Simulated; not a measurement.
## Quasiparticle gap of HfNCl (layers cut from the bulk crystal)

Aim: the quasiparticle gap of HfNCl (layers cut from the bulk crystal), starting from HSE06.

Method: HSE06, then G0W0 on it, plane waves, PAW, in the unnamed code.

## (1) The starting structure

The cell holds 6 atoms: 2 Cl, 2 Hf and 2 N. Its edges and angles: a = 3.575 Å, b = 3.575 Å, c = 35.700 Å, α = 90.0°, β = 90.0°, γ = 120.0°. It derives from HfNCl. Vacuum lies along c.

The structure was relaxed with PBE-D3(BJ). The runs that relaxed it are not among those shown. Spin-orbit coupling is left out unless a step names it. The Coulomb interaction is cut off across the vacuum.

## (2) The starting point: HSE06

HSE06 mixes in a quarter of exact exchange at short range. Exchange couples all pairs of k points, which makes a full band path dear, so levels are read on the mesh and at chosen points.

This step: DFT, HSE06, plane waves, PAW; PAW set soft_1.

Contents of input.yaml:

```yaml
crystal:
  lattice:
    - [3.5745666342, 0.0, 0.0]
    - [-1.7872833171, 3.0956655128, 0.0]
    - [0.0, 0.0, 35.7]
  atoms:
    - { symbol: Cl, position: [0.6085988833, 0.3914011167, 0.4126051116] }
    - { symbol: Hf, position: [0.9419322167, 0.0580677833, 0.4633982481] }
    - { symbol: "N", position: [0.27526555, 0.72473445, 0.4759285467] }
    - { symbol: "N", position: [0.9419322167, 0.0580677833, 0.5240714533] }
    - { symbol: Hf, position: [0.27526555, 0.72473445, 0.5366017519] }
    - { symbol: Cl, position: [0.6085988833, 0.3914011167, 0.5873948884] }
  periodic: [true, true, false]
kpoints:
  mp_grid: { grid: [6, 6, 1] }
  band_path:
    path:
      - [0.0, 0.0, 0.0]
      - [0.5, 0.0, 0.0]
      - [0.3333333333, 0.3333333333, 0.0]
      - [0.05, 0.0, 0.0]
    npoints: 1
hamiltonian:
  xc: hse06
  pseudopotentials: { kind: paw, paw: { folder: soft_1 } }
scf:
  occupations: { method: fixed }
  n_extra_bands: 6
  convergence: { dr2_threshold: 1.0e-10 }
output:
  eigenvalues: true
```

Command:

```console
dft run input.yaml --threads 4 --pin off --max-ram 17510MiB --backend cpu --events-out ev --progress --plain --runs-dir out
```

Numbers of over 12 decimals in the logs are rounded to 6 here.

Output:

```text
scf.n_extra_bands = 6 over 38 filled bands (N_el = 76.0): the run solves 44 bands
Engine: dft, aarch64-unknown-linux-gnu
Pseudopotentials: kind: paw
Pseudopotential: Cl, paw, valence charge 7, recommended cutoff 420 eV (normal), soft_1/Cl.paw
Pseudopotential: Hf, paw, valence charge 26, recommended cutoff 420 eV (normal), soft_1/Hf.paw
Pseudopotential: N, paw, valence charge 5, recommended cutoff 420 eV (normal), soft_1/N.paw
Functional definition: HSE06
  parameter a = 0.25
  parameter omega = 0.11/bohr
  exchange = pbe_x - a*pbe_x_sr(omega) + a*exact_x_sr(omega)
  correlation = pbe_c
davidson cushion auto → on  (no smearing: the cushion is to keep the highest requested band from converging to the state above it; pin scf.eigensolver.cushion to override)
Crystal: 6 atoms, lattice volume = 395.044 Å³
Basis set: ecut = 420 eV, 7613 PW (Γ)
Bands: 44, of which v1, the nominal top of the filled ones, is band 38 counted from 1 (37 counted from 0)
Symmetry: 12 space group operations
Space group: P-3m1 (ITA 164), of the structure as read, at distance tolerance 7.3e-5 Å
k-points: 7 of 36
Non-local potential: Cl, projectors of the file, l = 0: 2, l = 1: 2, l = 2: 1
Non-local potential: Hf, projectors of the file, l = 0: 3, l = 1: 2, l = 2: 2, l = 3: 3
Non-local potential: N, projectors of the file, l = 0: 2, l = 1: 2, l = 2: 1
PAW form: soft (Blöchl's): semilocal exchange-correlation on the pseudo side does not see the compensation charge
PAW frozen core: Cl, regenerated for the run's functional, and the local potential with it (the file was generated under x = pbe(κ = 0.804, μ = 0.219515), c = pbe(β = 0.066725))
PAW frozen core: Hf, regenerated for the run's functional, and the local potential with it (the file was generated under x = pbe(κ = 0.804, μ = 0.219515), c = pbe(β = 0.066725))
PAW frozen core: N, regenerated for the run's functional, and the local potential with it (the file was generated under x = pbe(κ = 0.804, μ = 0.219515), c = pbe(β = 0.066725))
PAW one-centre angular grid: Cl, 110 points (default); XC on 64 Gauss nodes
PAW one-centre angular grid: Hf, 590 points (default); XC on 64 Gauss nodes
PAW one-centre angular grid: N, 110 points (default); XC on 64 Gauss nodes
Initial density: superposition of atomic densities (neutral atoms: chi_scale 0, normalization atom)
Initial wavefunctions: pseudopotential atomic-orbital guess
Functional: x = pbe(κ = 0.804, μ = 0.219515), c = pbe(β = 0.066725), warm-up for x = pbe(κ = 0.804, μ = 0.219515) + 0.25 (exact − pbe) at short range (hse, ω = 0.207870 Å⁻¹), c = pbe(β = 0.066725); HSE06 as pw.x's `hse` composes it (authors' and Libxc's form: `xc: wpbeh`)
iter 1 solved again at ethr=3.70e-2 eV; its pass at ethr=1.00e-1 eV (dr2=2.81e1 eV) is discarded
SCF iter   1: F=—  HF=-34389.447118 eV  |F-HF|=—  |Δ(HF+E_count)|=         —  Δρ=7.22e-2  dr2=2.82e1  ethr=3.70e-2  ⟨swp⟩=2.3  Hψ=1518  notcnv=0
preconditioner: auto → none  [insulator: Δε(μ)=2.878 eV  Ē_g=16.291 eV  n_scr=52 (ndim 8)  ℏωp=15.9 eV  f_vac=0.739]
SCF iter   2: F=—  HF=-34387.427464 eV  |F-HF|=—  |Δ(HF+E_count)|=    2.02e0  Δρ=7.03e-2  dr2=2.55e1  ethr=3.70e-2  ⟨swp⟩=5.0  Hψ=812  notcnv=0
iter 3 solved again at ethr=1.26e-3 eV; its pass at ethr=3.35e-2 eV (dr2=9.54e-1 eV) is discarded
SCF iter   3: F=—  HF=-34382.500874 eV  |F-HF|=—  |Δ(HF+E_count)|=    4.93e0  Δρ=1.28e-2  dr2=9.83e-1  ethr=1.26e-3  ⟨swp⟩=3.3  Hψ=1506  notcnv=0
SCF iter   4: F=—  HF=-34382.346615 eV  |F-HF|=—  |Δ(HF+E_count)|=   1.54e-1  Δρ=8.06e-3  dr2=1.53e-1  ethr=1.26e-3  ⟨swp⟩=3.3  Hψ=737  notcnv=0
SCF iter   5: F=—  HF=-34382.354899 eV  |F-HF|=—  |Δ(HF+E_count)|=   8.28e-3  Δρ=3.07e-3  dr2=5.63e-2  ethr=2.02e-4  ⟨swp⟩=4.0  Hψ=870  notcnv=0
SCF iter   6: F=—  HF=-34382.340467 eV  |F-HF|=—  |Δ(HF+E_count)|=   1.44e-2  Δρ=9.31e-4  dr2=6.18e-3  ethr=7.41e-5  ⟨swp⟩=3.0  Hψ=730  notcnv=0
SCF iter   7: F=—  HF=-34382.339694 eV  |F-HF|=—  |Δ(HF+E_count)|=   7.73e-4  Δρ=4.17e-4  dr2=1.24e-3  ethr=8.13e-6  ⟨swp⟩=4.1  Hψ=986  notcnv=0
SCF iter   8: F=-34382.339328 eV  HF=-34382.339468 eV  |F-HF|=1.40e-4  |Δ(HF+E_count)|=   2.25e-4  Δρ=1.53e-4  dr2=1.65e-4  ethr=1.63e-6  ⟨swp⟩=3.1  Hψ=711  notcnv=0
SCF 1 stopped early in 8 iterations: F = -34382.339328 eV  dr2 = 1.65e-4
  greatest PAW one-centre occupation: 0.999 electrons in one spin orbital (limit 2), on the Hf atom at site 4 (counted from 0), in its partial waves of l = 0
Initial density: handed on by an earlier stage of this run
Initial wavefunctions: those handed on with the density
Functional: x = pbe(κ = 0.804, μ = 0.219515) + 0.25 (exact − pbe) at short range (hse, ω = 0.207870 Å⁻¹), c = pbe(β = 0.066725); HSE06 as pw.x's `hse` composes it (authors' and Libxc's form: `xc: wpbeh`)
Exchange kernel: α = 0.2500, screened, ω = 0.2079 Å⁻¹, Wigner–Seitz truncation, v(0) = 1046.2465 eV·Å³, q-mesh 6×6×1, nearest image of the exchange supercell L = 21.45 Å, pair-density grid 24×24×240, without the augmentation charges, whose exchange is taken in its separable form by FFT convolution over the k-point mesh (the finest that the files' search goes to), smooth part of the exact exchange by density-matrix convolution
Frozen-core exchange: fock
[...]
preconditioner: auto → none  [insulator: Δε(μ)=3.450 eV  Ē_g=15.974 eV  n_scr=52 (ndim 8)  ℏωp=14.5 eV  f_vac=0.742]
[...]
SCF iter   6: F=—  HF=-34384.504708 eV  |F-HF|=—  |Δ(HF+E_count)|=   7.16e-4  Δρ=1.78e-4  dr2=1.77e-4  ethr=1.86e-8  ⟨swp⟩=5.9  Hψ=1293  notcnv=0
SCF iter   7: F=-34384.504654 eV  HF=-34384.504655 eV  |F-HF|=1.42e-6  |Δ(HF+E_count)|=   5.30e-5  Δρ=1.74e-5  dr2=3.61e-6  ethr=1.86e-8  ⟨swp⟩=4.3  Hψ=1067  notcnv=0
SCF 2 stopped early in 7 iterations: F = -34384.504654 eV  dr2 = 3.61e-6
  greatest PAW one-centre occupation: 1.001 electrons in one spin orbital (limit 2), on the Hf atom at site 4 (counted from 0), in its partial waves of l = 0
hybrid outer 1: dexx = +3.453e-2 eV, tail = 1.76e-3 eV
Exchange kernel: α = 0.2500, screened, ω = 0.2079 Å⁻¹, Wigner–Seitz truncation, v(0) = 1046.2465 eV·Å³, q-mesh 6×6×1, nearest image of the exchange supercell L = 21.45 Å, pair-density grid 24×24×240, without the augmentation charges, whose exchange is taken in its separable form by FFT convolution over the k-point mesh (the finest that the files' search goes to), smooth part of the exact exchange by density-matrix convolution
Frozen-core exchange: fock
SCF iter   1: F=—  HF=-34384.503735 eV  |F-HF|=—  |Δ(HF+E_count)|=         —  Δρ=4.54e-5  dr2=5.48e-6  ethr=1.16e-5  ⟨swp⟩=2.1  Hψ=680  notcnv=0
preconditioner: auto → none  [insulator: Δε(μ)=3.377 eV  Ē_g=15.681 eV  n_scr=52 (ndim 8)  ℏωp=14.5 eV  f_vac=0.742]
SCF iter   2: F=—  HF=-34384.503743 eV  |F-HF|=—  |Δ(HF+E_count)|=   8.33e-6  Δρ=1.94e-5  dr2=1.12e-6  ethr=6.50e-9  ⟨swp⟩=6.1  Hψ=1281  notcnv=0
SCF iter   3: F=—  HF=-34384.503743 eV  |F-HF|=—  |Δ(HF+E_count)|=   3.43e-7  Δρ=7.71e-6  dr2=1.59e-7  ethr=1.21e-9  ⟨swp⟩=3.3  Hψ=908  notcnv=0
SCF iter   4: F=—  HF=-34384.503743 eV  |F-HF|=—  |Δ(HF+E_count)|=   6.18e-7  Δρ=2.76e-6  dr2=3.09e-8  ethr=1.28e-10  ⟨swp⟩=6.7  Hψ=1128  notcnv=0  defer=3
iter 5 solved again at ethr=3.39e-12 eV; its pass at ethr=3.79e-11 eV (dr2=2.58e-9 eV) is discarded
SCF iter   5: F=—  HF=-34384.503743 eV  |F-HF|=—  |Δ(HF+E_count)|=   8.25e-9  Δρ=6.00e-7  dr2=3.61e-9  ethr=3.39e-12  ⟨swp⟩=3.1  Hψ=1599  notcnv=0
SCF iter   6: F=—  HF=-34384.503743 eV  |F-HF|=—  |Δ(HF+E_count)|=   1.31e-8  Δρ=3.16e-7  dr2=8.67e-10  ethr=3.33e-12  ⟨swp⟩=7.0  Hψ=988  notcnv=0  defer=15
SCF iter   7: F=-34384.503743 eV  HF=-34384.503743 eV  |F-HF|=3.64e-11  |Δ(HF+E_count)|=  2.62e-10  Δρ=7.30e-8  dr2=8.09e-11  ethr=1.92e-12 (applied; sched 1.10e-12)  ⟨swp⟩=4.7  Hψ=816  notcnv=0  defer=3
SCF 3 converged in 7 iterations: F = -34384.503743 eV  dr2 = 8.09e-11
hybrid outer 2: dexx = +3.754e-6 eV, tail = 1.78e-7 eV, Δε = 7.26e-3 eV (about 2.45e-4 eV left of the loop's levels)
NSCF: frozen V_eff on 4 k-points
hybrid SCF converged: 2 outer / 14 inner (+8 warm-up), last move |dexx| = 3.75e-6 eV, tail = 1.78e-7 eV
Stability not checked: this state was not tested for a lower state beside it, because the functional holds exact exchange (a hybrid, or Hartree-Fock), whose exchange loop this test does not read (fock_operator; see scf.lower_state_search)
Free energy (F): -34384.503743 eV
Frozen-core exchange: fock
Harris-Foulkes:  -34384.503743 eV  (|F-HF|=3.64e-11)
Internal energy: -34384.503743 eV  (E = F + TS)
E sigma→0 (E₀):  -34384.503743 eV
Fermi energy:    -7.437041 eV
--- Per-component energies (eV) ---
  E_band       = -1777.306730
  E_kinetic    = 1369.965490
  E_local      = -338352.431345  (includes V_loc(G=0)·N_el)
  E_nonlocal   = 225.498436
  E_hartree    = 168094.168262
  E_xc         = -689.706961
  E_vxc        = -708.417490  (∫ρ·V_xc dr)
  E_exx        = -288.461060  (= α·E_x^exact, valence–valence)
  E_paw        = -16836.890601  (= ΣΔE_a)
  E_vpaw       = 76.663321  (= ΣTr[D̂ρ^β])
  E_aug_tail   = 0.002011  (compensation charges beyond the density's cutoff)
  E_ewald      = 152091.314154
  E_core_change = 2.037871  (= ΣΔE_core)
  E_smearing   = -0.000000  (= −TS)
  E_closure    = -0.000000  (closes the sum)
  Σ components = -34384.503743   (vs F -34384.503743, Δ=7.28e-12)
--- Band table (eV; the first three rows and the last of 7) ---
  k-point 0: bands = [... 34 lower, -8.9285, -8.8986, -8.8986, -7.4370, -2.7102, -2.7102, -2.4427, -1.4942, ... 2 higher]
  k-point 1: bands = [... 34 lower, -9.2987, -9.2889, -8.9215, -7.6108, -2.5887, -2.5340, -2.0270, -1.2586, ... 2 higher]
  k-point 2: bands = [... 34 lower, -9.5987, -9.1020, -8.7067, -8.0366, -2.2319, -2.1499, -1.5918, -0.8568, ... 2 higher]
  k-point 6: bands = [... 34 lower, -9.8980, -8.9084, -8.9084, -7.7026, -4.0591, -2.7177, -0.7911, -0.7911, ... 2 higher]
  the weakly bound empty levels are not read free of the cell's end (exact_exchange)
```

It took 1.9 min on 4 threads of Arm Neoverse V2, shared host; peak memory 6.4 GiB; 7 min of CPU time.

This step gave:

| Property | Result |
| --- | --- |
| gap | 3.378 eV |
| valence top at | Γ |
| conduction bottom at | K |
| least direct gap | 3.644 eV |
| cell height | 35.7 Å |
| thickness between outer atoms | 6.240 Å |
| ionisation potential (top face) | 7.437 eV |
| electron affinity (top face) | 4.059 eV |
| exact-exchange fraction | 0.25 |

The gap is indirect, with the least direct gap 0.27 eV higher.

(Continued in part 2 of 2.)

[Paths, hosts, dates, memory and timing lines, banners, echoed tables and standing remarks are left out of the program output.]

[Logs are printed without paths, hosts, clocks, repeated set-up lines and the standing remarks that a program may print on its own settings, such as how far it seeks lower states.]

[Runs of the session that timed out or met a known fault of the program may be left out.]

[Cells called generated may have been cut or substituted from an entry of the Crystallography Open Database or the Materials Project.]

[Hosts, paths, dates, database ids (printed as entryN), source tags and the programs' standing remarks are cut or masked in the printed files.]
